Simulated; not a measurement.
## Lattice dynamics of AlPt (Pm-3m)

Wanted: vibrations and spectra of AlPt (Pm-3m); the cell is already relaxed. After the zone centre comes a 4×4×4 q mesh on a 16×16×16 k mesh.

Main program and level: unnamed code; DFT LDA, scalar-relativistic, plane waves, PAW.

## (1) The starting structure

It takes space group Pm-3m (No. 221, cubic). Conventional cell: a = 3.039 Å, b = 3.039 Å, c = 3.039 Å, α = 90.00°, β = 90.00°, γ = 90.00°. Nearest to Al lie 8 Pt at 2.63 Å. Nearest to Pt lie 8 Al at 2.63 Å. Farther neighbours are not listed.

## (2) Linear response at the zone centre

The cell comes from relaxations at this level that are not shown. The zone centre comes first: it holds the modes that light can see, as far as symmetry allows. No field response is asked, since the mesh shows no gap.

Contents of input.yaml:

```yaml
crystal:
  lattice:
    - [3.038675417, 0.0, 0.0]
    - [0.0, 3.038675417, 0.0]
    - [0.0, 0.0, 3.038675417]
  atoms:
    - { symbol: Al, position: [0.0, 0.0, 0.0] }
    - { symbol: Pt, position: [0.5, 0.5, 0.5] }
kpoints:
  mp_grid: { grid: [16, 16, 16] }
hamiltonian:
  xc: lda
scf:
  occupations: { method: methfessel_paxton, width: 0.2 }
output:
  eigenvalues: true
phonons:
  method: dfpt
```

Command:

```console
> dft run input.yaml --threads 4 --pin off --max-ram 7168MiB --backend cpu --events-out ev --progress --plain --runs-dir out
```

Numbers of over 12 decimals in the logs are rounded to 6 here.

The log of the run:

```text
Engine: dft, aarch64-unknown-linux-gnu
Pseudopotentials: kind: paw
Pseudopotential: Al, paw, valence charge 3, recommended cutoff 420 eV (normal), Al.paw
Pseudopotential: Pt, paw, valence charge 18, recommended cutoff 420 eV (normal), Pt.paw
Functional definition: SPW92
  exchange = slater_x
  correlation = pw_c
Crystal: 2 atoms, lattice volume = 28.058 Å³
Basis set: ecut = 420 eV, 515 PW (Γ), exchange–correlation on 48×48×48 points (8 copies of the dense FFT grid, shifted against one another)
Bands: 15, of which v1, the nominal top of the filled ones, is band 11 counted from 1 (10 counted from 0)
Symmetry: 48 space group operations
k-points: 405 of 4096 (irreducible under 8 space group operations, time reversal used)
Non-local potential: Al, projectors of the file, l = 0: 2, l = 1: 2, l = 2: 1
Non-local potential: Pt, projectors of the file, l = 0: 3, l = 1: 2, l = 2: 2, l = 3: 1
PAW form: soft (Blöchl's): semilocal exchange-correlation on the pseudo side does not see the compensation charge
PAW frozen core: Al, regenerated for the run's functional, and the local potential with it (the file was generated under x = pbe(κ = 0.804, μ = 0.219515), c = pbe(β = 0.066725))
PAW frozen core: Pt, regenerated for the run's functional, and the local potential with it (the file was generated under x = pbe(κ = 0.804, μ = 0.219515), c = pbe(β = 0.066725))
PAW one-centre angular grid: Al, 110 points (default); XC on 64 Gauss nodes
PAW one-centre angular grid: Pt, 590 points (default); XC on 64 Gauss nodes
Initial density: superposition of atomic densities (neutral atoms: chi_scale 0, normalization atom), corrected by the library's trained network
Initial wavefunctions: pseudopotential atomic-orbital guess
Functional: x = slater, c = lda
SCF iter   1: F=—  HF=-12759.771465 eV  |F-HF|=—  |Δ(HF+E_count)|=         —  Δρ=4.15e-3  dr2=1.69e-3  ethr=1.77e-3  ⟨swp⟩=4.9  Hψ=28541  notcnv=0
preconditioner: auto → none  [metal: Δε(μ)=0.076 eV  Ē_g=10.677 eV  σ=0.200 eV  W_gap=0.31  n_scr=6 (ndim 8)  ℏωp=25.3 eV  f_vac=0.000  D(μ)=0.54/eV (n_scr^D=0)  sad-step TF]
SCF iter   2: F=—  HF=-12759.772149 eV  |F-HF|=—  |Δ(HF+E_count)|=   6.85e-4  S|Δr|=    0.00e0  Δρ=2.44e-3  dr2=8.13e-4  ethr=8.04e-6  ⟨swp⟩=2.1  Hψ=11522  notcnv=0
SCF iter   3: F=—  HF=-12759.772040 eV  |F-HF|=—  |Δ(HF+E_count)|=   1.09e-4  S|Δr|=    0.00e0  Δρ=3.56e-4  dr2=1.82e-5  ethr=3.87e-6  ⟨swp⟩=2.2  Hψ=10252  notcnv=0
SCF iter   4: F=—  HF=-12759.772035 eV  |F-HF|=—  |Δ(HF+E_count)|=   5.78e-6  S|Δr|=    0.00e0  Δρ=8.83e-5  dr2=2.64e-6  ethr=8.67e-8  ⟨swp⟩=2.0  Hψ=10250  notcnv=0
SCF iter   5: F=—  HF=-12759.772032 eV  |F-HF|=—  |Δ(HF+E_count)|=   2.31e-6  S|Δr|=    0.00e0  Δρ=3.87e-5  dr2=4.71e-7  ethr=1.26e-8  ⟨swp⟩=1.2  Hψ=6384  notcnv=0
SCF iter   6: F=—  HF=-12759.772034 eV  |F-HF|=—  |Δ(HF+E_count)|=   1.38e-6  S|Δr|=    0.00e0  Δρ=9.83e-6  dr2=2.34e-8  ethr=2.24e-9  ⟨swp⟩=2.4  Hψ=8076  notcnv=0
SCF iter   7: F=—  HF=-12759.772034 eV  |F-HF|=—  |Δ(HF+E_count)|=   6.31e-9  S|Δr|=    0.00e0  Δρ=6.82e-7  dr2=1.28e-10  ethr=1.12e-10  ⟨swp⟩=2.6  Hψ=9660  notcnv=0
SCF iter   8: F=-12759.772034 eV  HF=-12759.772034 eV  |F-HF|=3.64e-12  |Δ(HF+E_count)|=  1.27e-11  S|Δr|=    0.00e0  Δρ=4.91e-8  dr2=3.68e-13  ethr=1.00e-12  ⟨swp⟩=5.7  Hψ=24555  notcnv=0
SCF 1 converged in 8 iterations: F = -12759.772034 eV  dr2 = 3.68e-13
  greatest PAW one-centre occupation: 1.000 electrons in one spin orbital (limit 2), on the Pt atom at site 1 (counted from 0), in its partial waves of l = 0
DFPT response loops at Γ: preconditioner auto → Kerker (q_TF=auto, 2.600 Å⁻¹) (partly filled bands, converged f_vac=0.000); β = 1.00, the filter's whole step (`scf.mixing.beta` (0.50) is not read by the response loops under this deck's `scf.mixing.preconditioner`; to damp them name `kerker` or `kerker_dos`, under which they read `scf.mixing.beta`, and type it under 1.00, their step now; both keys bind the ground state too); Broyden in place of MSR1
SCF converged after 8 iterations
Stability not checked: this state was not tested for a lower state beside it, because cold or Methfessel-Paxton smearing, or corrected tetrahedra, fill the levels in a way that the test cannot read (fill_not_monotonic; see scf.lower_state_search)
Free energy (F): -12759.772034 eV
Harris-Foulkes:  -12759.772034 eV  (|F-HF|=3.64e-12)
Internal energy: -12759.773382 eV  (E = F + TS)
E sigma→0 (E₀):  -12759.772371 eV
Entropy (-TS):   0.001348 eV (0.674 meV/atom)
Fermi energy:    17.756039 eV
--- Per-component energies (eV) ---
  E_band       = -207.208869
  E_kinetic    = 667.761835
  E_local      = -2097.700049  (includes V_loc(G=0)·N_el)
  E_nonlocal   = 216.614147
  E_hartree    = 820.946221
  E_xc         = -302.617212
  E_vxc        = -335.842115  (∫ρ·V_xc dr)
  E_paw        = -9621.434885  (= ΣΔE_a)
  E_vpaw       = -299.935271  (= ΣTr[D̂ρ^β])
  E_aug_tail   = 0.000171  (compensation charges beyond the density's cutoff)
  E_ewald      = -2443.863196
  E_core_change = 0.519586  (= ΣΔE_core)
  E_smearing   = 0.001348  (= −TS)
  E_closure    = 0.000000  (closes the sum)
  Σ components = -12759.772034   (vs F -12759.772034, Δ=0.00e0)
--- Band table (eV; the first three rows and the last of 405) ---
  k-point 0: bands = [... 7 lower, 14.9765, 14.9765, 14.9765, 21.6592, 21.6592, 21.6592, 26.9771, 26.9771]
  k-point 1: bands = [... 7 lower, 14.8989, 14.8989, 14.9845, 21.2109, 21.7974, 21.7974, 26.8220, 27.2045]
  k-point 2: bands = [... 7 lower, 14.6905, 14.6905, 15.0074, 20.2161, 22.1872, 22.1872, 26.4043, 27.4335]
  k-point 404: bands = [... 7 lower, 16.3925, 16.3925, 18.4422, 19.4728, 19.4728, 19.4728, 22.8210, 24.0962]
--- Phonons (Γ-DFPT): 2 representative perturbations + reference, on 405 of 4096 k-points (Σ response iterations 7) ---
  k mesh reduced under 8 symmetry operations, with k and −k counted as one. Each operation leaves every solved perturbation unchanged. A smaller set is not used because it would not reduce the number of displacements times k-points to solve
  ASR residual: 4.532e-5 → 0.000e0 eV/Å²; symmetrization residual: 1.222e-6 eV/Å²
  ASR residual per site (eV/Å²): 3.17e-6 4.53e-5
  Γ frequencies (cm⁻¹): 0.00 0.00 0.00 225.83 225.83 225.83
  non-analytic LO–TO correction: not included (Born effective charges unavailable; polar crystals: no LO–TO splitting at Γ)
```

It took 19 s on 4 threads of Arm Neoverse N1, shared host; peak memory 0.84 GiB.

Numbers from this step:

- volume per atom: 14.03 Å³
- gap on the k-mesh: 0 eV
- sum-rule residual before enforcement: 4.53e-5 eV/Å²
- point group: m-3m
- highest optical mode at the zone centre (no LO-TO term): 225.8 cm⁻¹
- lowest optical zone-centre mode: 225.8 cm⁻¹

Patterns of degenerate modes are one choice out of their space. The modes at Γ (shares of kinetic energy by element, %):

```csv
mode,frequency (cm⁻¹),symmetry,Al %,Pt %
1,0.0,acoustic,12,88
2,0.0,acoustic,12,88
3,0.0,acoustic,12,88
4,225.8,T1u,88,12
5,225.8,T1u,88,12
6,225.8,T1u,88,12
```

Displacements in mode 4 (225.8 cm⁻¹), the largest set to 1:
```
Al1  0.00  0.00  1.00
Pt2  0.00  0.00 -0.14
```

Before it was imposed, the acoustic sum rule was missed by 4.5e-5 eV/Å². Small misses are needed for a sound result but don't prove that mesh and cutoff are converged. The lowest optical mode is real, 226 cm⁻¹.

## (3) Response at finite wavevector

Stability and thermal properties need the whole zone. Linear response on a 4×4×4 q mesh gives force constants as far as a supercell of that size would.

Edit input.yaml of step 2 so:

```diff
@@ -18 +18,8 @@
   method: dfpt
+  qmesh: [4, 4, 4]
+  temperatures: { t_max: 1000, t_step: 50 }
+  qpath:
+    path:
+      - [[0.0, 0.0, 0.0], [0.0, 0.5, 0.0], [0.5, 0.5, 0.0], [0.0, 0.0, 0.0], [0.5, 0.5, 0.5], [0.0, 0.5, 0.0]]
+      - [[0.5, 0.5, 0.5], [0.5, 0.5, 0.0]]
+    npoints: 10
```

The log of the run:

```text
[...]
Crystal: 2 atoms, lattice volume = 28.058 Å³
Basis set: ecut = 420 eV, 515 PW (Γ), exchange–correlation on 48×48×48 points (8 copies of the dense FFT grid, shifted against one another)
Bands: 15, of which v1, the nominal top of the filled ones, is band 11 counted from 1 (10 counted from 0)
Symmetry: 48 space group operations
k-points: 165 of 4096
[...]
SCF iter   1: F=—  HF=-12759.771459 eV  |F-HF|=—  |Δ(HF+E_count)|=         —  Δρ=4.15e-3  dr2=1.69e-3  ethr=1.77e-3  ⟨swp⟩=4.9  Hψ=11700  notcnv=0
[...]
SCF iter   8: F=-12759.772034 eV  HF=-12759.772034 eV  |F-HF|=1.82e-12  |Δ(HF+E_count)|=  1.09e-11  S|Δr|=    0.00e0  Δρ=4.97e-8  dr2=3.78e-13  ethr=1.00e-12  ⟨swp⟩=5.9  Hψ=10083  notcnv=0
SCF 1 converged in 8 iterations: F = -12759.772034 eV  dr2 = 3.78e-13
[...]
phonons: the bands overlap, so this run is a metal and interpolates without the dipole-dipole term. If the crystal is really an insulator or semiconductor, its LO-TO splitting is missing
NSCF: frozen V_eff on 165 k-points
[...]
DFPT response loops at q = (0, 0, 0) (fractional): preconditioner auto → Kerker (q_TF=auto, 2.600 Å⁻¹) (partly filled bands, converged f_vac=0.000); β = 1.00, the filter's whole step (`scf.mixing.beta` (0.50) is not read by the response loops under this deck's `scf.mixing.preconditioner`; to damp them name `kerker` or `kerker_dos`, under which they read `scf.mixing.beta`, and type it under 1.00, their step now; both keys bind the ground state too); Broyden in place of MSR1
[...]
SCF converged after 8 iterations
[...]
Free energy (F): -12759.772034 eV
[...]
Internal energy: -12759.773382 eV  (E = F + TS)
E sigma→0 (E₀):  -12759.772371 eV
Entropy (-TS):   0.001348 eV (0.674 meV/atom)
Fermi energy:    17.756039 eV
[...]
--- Band table (eV; the first three rows and the last of 165) ---
  k-point 0: bands = [... 7 lower, 14.9765, 14.9765, 14.9765, 21.6592, 21.6592, 21.6592, 26.9771, 26.9771]
  k-point 1: bands = [... 7 lower, 14.8989, 14.8989, 14.9845, 21.2109, 21.7974, 21.7974, 26.8220, 27.2045]
  k-point 2: bands = [... 7 lower, 14.6905, 14.6905, 15.0074, 20.2161, 22.1872, 22.1872, 26.4043, 27.4335]
  k-point 164: bands = [... 7 lower, 16.3925, 16.3925, 18.4422, 19.4728, 19.4728, 19.4728, 22.8210, 24.0962]
--- Phonons (Γ-DFPT): 2 representative perturbations + reference (Σ response iterations 7) ---
  ASR residual: 4.527e-5 → 0.000e0 eV/Å²; symmetrization residual: 1.223e-6 eV/Å²
  ASR residual per site (eV/Å²): 3.38e-6 4.53e-5
  Γ frequencies (cm⁻¹): 0.00 0.00 0.00 225.83 225.83 225.83
--- Phonons (arbitrary-q DFPT): 10 irreducible q on the 4×4×4 mesh ---
  q = [0.0000, 0.0000, 0.0000] (star 1, of the zone-centre solve; hermiticity 5.50e-7, symmetrization 1.36e-12): -0.00 -0.00 0.00 225.83 225.83 225.83
  q = [0.0000, 0.0000, 0.2500] (star 6, 4 solved perturbations in 4032 linear systems a pass and spin channel, the states on 1296 of 4096 k-point pairs; hermiticity 1.13e-7, symmetrization 3.90e-13): 52.54 52.54 78.66 235.97 235.97 299.85
[...]
q = [0.0000, 0.2500, -0.5000] (star 12, 6 solved perturbations on 1296 of 4096 k-point pairs; hermiticity 3.05e-7, symmetrization 1.55e-14): 31.56 52.38 93.21 233.86 270.90 323.98
[...]
sum rule: each row above includes the acoustic sum rule's correction from the zone centre's row sums; it moved no ω² by more than (0.25 cm⁻¹)²
  mesh force constants: q→R imaginary residual 2.95e-18; ASR residual 4.527e-5 → 0.000e0 eV/Å²; symmetrization residual 6.217e-15 eV/Å²
  interpolated dispersion: 62 rows × 6 modes
  density of states and harmonic sums: on the 20×20×20 q-mesh, interpolated from the force constants of a 4×4×4 supercell (no non-analytic term)
  largest difference from the sums on the solved wave vectors: F 6.85e-3 eV, S 1.72e-5 and C_V 1.04e-5 eV/K
  zero-point energy: 0.060441 eV/cell   skipped modes (ω ≤ 0): 34, of them read as no rigid motion or as one in doubt: 31 (1.140e-1 modes/cell left out, lowest -31.83 cm⁻¹)   left out of the sums: 1.91e-2 of the cell's modes: C_V's classical limit lies that fraction below 3 k_B per atom; for a crystal, a wire or a layer, F and S can be off by more, and a phonons.interpolated_qmesh denser along its periods is the remedy for the sampling
```

It took 10 min on 4 threads; peak memory 2.4 GiB; 40 min of CPU time.

This step gave:

```
lowest frequency on the path                            : -31.83 cm⁻¹
highest frequency on the path or at a solved wavevector : 358.2 cm⁻¹
lowest mode on the q mesh (acoustic modes at Γ apart)   : -28.58 cm⁻¹
```

Frequencies (cm⁻¹) solved at each irreducible wavevector; negative means imaginary. Frequencies by wavevector, by row:

```csv
q in reciprocal lattice units,star,mode 1,mode 2,mode 3,mode 4,mode 5,mode 6
0 0 0,1,0,0,0,225.8,225.8,225.8
0 0 0.25,6,52.5,52.5,78.7,236,236,299.9
0 0 -0.5,3,51.4,51.4,119.8,249.5,249.5,358.2
0 0.25 0.25,12,-28.6,59.6,75.2,233.8,262.2,309.6
0 0.25 -0.5,12,31.6,52.4,93.2,233.9,270.9,324
0 -0.5 -0.5,3,41.6,61.2,61.2,218.6,289,289
0.25 0.25 0.25,8,18,18,68.3,267.8,267.8,290.3
0.25 0.25 -0.5,12,5.3,18.7,80.9,257.8,275.4,308.9
0.25 -0.5 -0.5,6,35.1,71.2,71.2,263.4,295.6,295.6
-0.5 -0.5 -0.5,1,77,77,77,301.8,301.8,301.8
```

Interpolated from a 4×4×4 q mesh. Phonon branches along the path, in cm⁻¹:

```csv
point,branch 1,branch 2,branch 3,branch 4,branch 5,branch 6
Γ,0,0,0,226,226,226
halfway,52,52,79,236,236,300
X,51,51,120,250,250,358
halfway,32,52,93,234,271,324
M,42,61,61,219,289,289
halfway,-29,60,75,234,262,310
Γ,0,0,0,226,226,226
halfway,18,18,68,268,268,290
R,77,77,77,302,302,302
halfway,5,19,81,258,275,309
X,51,51,120,250,250,358
jump to R,77,77,77,302,302,302
halfway,35,71,71,263,296,296
M,42,61,61,219,289,289
```

The phonon branches as a text plot (rows in cm⁻¹):

```
    350 |      ****                                    ***
    334 |     *    *                                  *
    318 |    *      *      ***                       *
    301 |   *        **  **   *             *********     ****
    285 |            ******          ********    ***       *  ***
    269 |          **      *** *        *          ***      **
    253 |  *   ****           * *   ****            ******
    236 |******   ***     ******** **                         *
    220 |**          *****       **                            **
    204 |
    188 |
    171 |
    155 |
    139 |
    123 |      ***                                      **
    106 |     *   **                                  **
     90 |    *      *                                *
     74 |   *        **  *******    *****   *********     *****
     58 |  ********** ***********        ****     *     ** *   **
     41 | **      * *******     ** *       *       *  **    ** **
     25 |**        *             *   ** ***        ****       *
      9 |*                         **  *            **
     -7 |                  **    **
    -24 |                    ****
         Γ      X      M          Γ            R        X|R     M
```

The phonon density of states has structure finer than the step of the table below, so its rows give means over 20 cm⁻¹, whole bins alone (the curve runs from -32.5 to 358 cm⁻¹). Peaks (cm⁻¹: height): 52.5: 0.0539, 72.5: 0.0513, 247.5: 0.0445, 297.5: 0.0470.

Tetrahedra on a 20×20×20 mesh, mean over bins of 5 cm-1. Interpolated from a 4×4×4 q mesh. Table of phonon density of states by wavenumber; means over each step:

```csv
wavenumber (cm⁻¹),phonon density of states (1/cm⁻¹/cell)
-20,0.00317
0,0.00491
20,0.0262
40,0.0427
60,0.0321
80,0.0316
100,0.00781
120,0.00131
140,0
160,0
180,0
200,0
220,0.00519
240,0.0377
260,0.0300
280,0.0261
300,0.0312
320,0.0139
340,0.00519
```

The partial phonon density of states has structure finer than the step of the table below, so its rows give means over 10 cm⁻¹, whole bins alone (the curve runs from -41.9 to 378 cm⁻¹). Peaks (cm⁻¹: height): Al 243.5: 0.0431, 299.0: 0.0370; Pt 50.6: 0.0472, 74.4: 0.0482.

Phonopy on the run's constants, 19x19x19 mesh, Gaussian sigma 3.0 cm-1. Interpolated from a 4×4×4 q mesh. Partial phonon density of states against wavenumber; means over each step; values in 1/cm⁻¹/cell:

```csv
wavenumber (cm⁻¹),Al,Pt
-30,1.9e-4,0.00199
-20,3.5e-4,0.00379
-10,3.2e-4,0.00379
0,1.7e-4,0.00246
10,3.4e-4,0.00750
20,8.7e-4,0.0275
30,0.00110,0.0387
40,0.00101,0.0397
50,9.5e-4,0.0442
60,7.8e-4,0.0260
70,0.00131,0.0385
80,9.5e-4,0.0317
90,5.0e-4,0.0124
100,2.6e-4,0.00728
110,9.6e-5,0.00423
120,1.1e-5,0.00109
130,0,1.0e-5
140,0,0
150,0,0
160,0,0
170,0,0
180,0,0
190,0,0
200,0,0
210,5.9e-5,0
220,0.00328,4.7e-5
230,0.0209,7.0e-4
240,0.0394,0.00118
250,0.0364,0.00128
260,0.0275,0.00111
270,0.0258,0.00108
280,0.0247,0.00105
290,0.0287,9.8e-4
300,0.0334,8.8e-4
310,0.0210,4.8e-4
320,0.0133,2.5e-4
330,0.00775,1.2e-4
340,0.00523,5.3e-5
350,0.00281,1.4e-5
360,5.2e-4,0
370,1.4e-6,0
```

Second derivatives of the energy by pair, one row for each kind of neighbour of each atom listed. Each entry sums the pair over the periodic images of the supercell that the q mesh stands for, and in a polar crystal it holds the long-range dipole part too. Force constants by pair, by row:

```csv
atom,neighbour,distance (Å),third of the trace (eV/Å²),along the pair's line (eV/Å²)
Al1,itself,0,7.333,–
Al1,Pt,2.632,-0.4983,-1.97
Al1,Al,3.039,-0.1743,-0.9708
Al1,Al,4.297,-0.0449,-0.2377
Al1,Pt,5.039,-0.0149,-0.0179
Al1,Al,5.263,-0.1495,-0.4352
Al1,Al,6.077,0.0015,-0.0245
Al1,Pt,6.623,-0.0051,-0.0157
Al1,Al,6.795,-0.0066,-0.0132
Pt2,itself,0,3.857,–
Pt2,Al,2.632,-0.4983,-1.97
Pt2,Pt,3.039,0.0346,-1.129
Pt2,Pt,4.297,-0.0389,-0.2779
Pt2,Al,5.039,-0.0149,-0.0179
Pt2,Pt,5.263,0.023,0.131
Pt2,Pt,6.077,0.3618,1.147
Pt2,Al,6.623,-0.0051,-0.0157
Pt2,Pt,6.795,-0.0341,-0.0369
```

Symmetry leaves 10 wavevectors to solve. The lowest mode among them, the acoustic zeros apart, lies at q = (0, 0.25, 0.25) and is imaginary, 28.6i cm⁻¹, so the energy falls along it. Between them the interpolated path dips to 32i cm⁻¹.

## (4) Outcome

```
space group (within 0.01 Å)                             : Pm-3m
volume per atom                                         : 14.0 Å³
electronic character                                    : no gap on this mesh
highest optical mode at the zone centre (no LO-TO term) : 226 cm⁻¹
lowest optical zone-centre mode                         : 226 cm⁻¹
lowest mode on the q mesh (acoustic modes at Γ apart)   : -28.6 cm⁻¹
highest frequency on the path or at a solved wavevector : 358 cm⁻¹
imaginary modes on the 4×4×4 q mesh                     : yes
```

In words: Modes are clearly imaginary (beyond 10i cm⁻¹) at 1 of the 10 irreducible wavevectors, most at q = (0, 0.25, 0.25) (28.6i cm⁻¹), so this structure is not a minimum of the energy. The optical modes at Γ form one degenerate level at 226 cm⁻¹. The highest mode in this list at Γ, 225.8 cm⁻¹, is mostly motion of Al (88 % of the kinetic energy). With no gap, or one that is small against the smearing, the frequencies hang on the k mesh and the smearing, most of all near Kohn anomalies. The phonon runs are without spin polarisation, although the cell has an odd electron count. Spin-orbit coupling is left out, which can matter for the heavy elements here. These are harmonic frequencies at zero temperature: anharmonic shifts, linewidths and thermal expansion are left out.

[Logs are printed without paths, hosts, clocks, repeated set-up lines and the standing remarks that a program may print on its own settings, such as how far it seeks lower states.]

[Hosts, paths, dates, database ids (printed as entryN), source tags and the programs' standing remarks are cut or masked in the printed files.]
